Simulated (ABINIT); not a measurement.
Two runs on TlBr (Pm-3m).

The structure is cubic, space group Pm-3m (No. 221). Conventional cell: a = 3.980 Å, b = 3.980 Å, c = 3.980 Å, α = 90.00°, β = 90.00°, γ = 90.00°. Nearest to Tl lie 8 Br at 3.45 Å. Nearest to Br lie 8 Tl at 3.45 Å. Farther neighbours and most contacts between anions are not listed.

```
Tl Br
1.0
     3.98000    0.00000    0.00000
     0.00000    3.98000    0.00000
     0.00000    0.00000    3.98000
Tl Br
1 1
Direct
  0.00000 0.00000 0.00000
  0.50000 0.50000 0.50000
```

The cell and positions come from the Crystallography Open Database and are kept as given unless a step says otherwise. Spin-orbit coupling is left out unless a run names it.

The first (ABINIT, G0W0 on PBE, norm-conserving files, 4×4×4 mesh, 121 bands, screening to 136.1 eV, Godby-Needs plasmon pole) moved the gap on the mesh from 1.86 eV to 3.41 eV.

**Question.** What gap does the second give (ABINIT, QSGW on PBE, norm-conserving files, 4×4×4 mesh, 121 bands, screening to 136.1 eV, Godby-Needs plasmon pole, carried to self-consistency)?

3.95 eV, that is +0.54 eV from the first. Updating levels and orbitals weakens the screening, and without vertex terms the gap overshoots.

The 4×4×4 mesh is coarse for this cell, which bears on the long-range parts of exchange and screening.

Where an edge is built on 6p states of lead, bismuth or thallium, scalar-relativistic gaps usually stand too wide, by a few tenths to over one eV.

Wall times in the study that this comes from, which may hold more runs than are used here (ABINIT, PBE, TlBr, 2 atoms, cutoff 34 Ha), all on 4 MPI ranks of Arm Neoverse V1, shared host:

| run | k-mesh | bands | screening cutoff | frequencies | runs | wall time |
| --- | --- | --- | --- | --- | --- | --- |
| SCF | 6×6×6 | – | – | – | 1 | 19 s |
| states at fixed density | 4×4×4 | 129 | – | – | 1 | 2.3 min |
| screening | 4×4×4 | 121 | 5 Ha | plasmon pole | 1 | 67 s |
| G0W0 self-energy | 4×4×4 | 121 | 5 Ha | plasmon pole | 1 | 19 s |
| QSGW self-energy, one cycle | 4×4×4 | 121 | 5 Ha | plasmon pole | 8 | 8.8 to 10 min each |
| screening, one cycle | 4×4×4 | 121 | 5 Ha | plasmon pole | 14 | 13 to 73 s each |

Each time is that of one step. Some steps read the files of earlier runs, which need not all be listed here.

[Paths, hosts, dates, memory and timing lines, banners, echoed tables and standing remarks are left out of the program output.]

[Logs are printed without paths, hosts, clocks, repeated set-up lines and the standing remarks that a program may print on its own settings, such as how far it seeks lower states.]

[Runs of the session that timed out or met a known fault of the program may be left out.]

[Hosts, paths, dates, database ids (printed as entryN), source tags and the programs' standing remarks are cut or masked in the printed files.]

[G0W0 gaps are taken among the corrected bands and points alone; a level outside them can change the order at an edge.]

[Where the unnamed code stands beside ABINIT at settings called matched, ABINIT's density can come from a denser mesh and the files from another edition; pairs whose starting gaps differed by over 0.03 eV were left out, so agreement reads better than it is.]
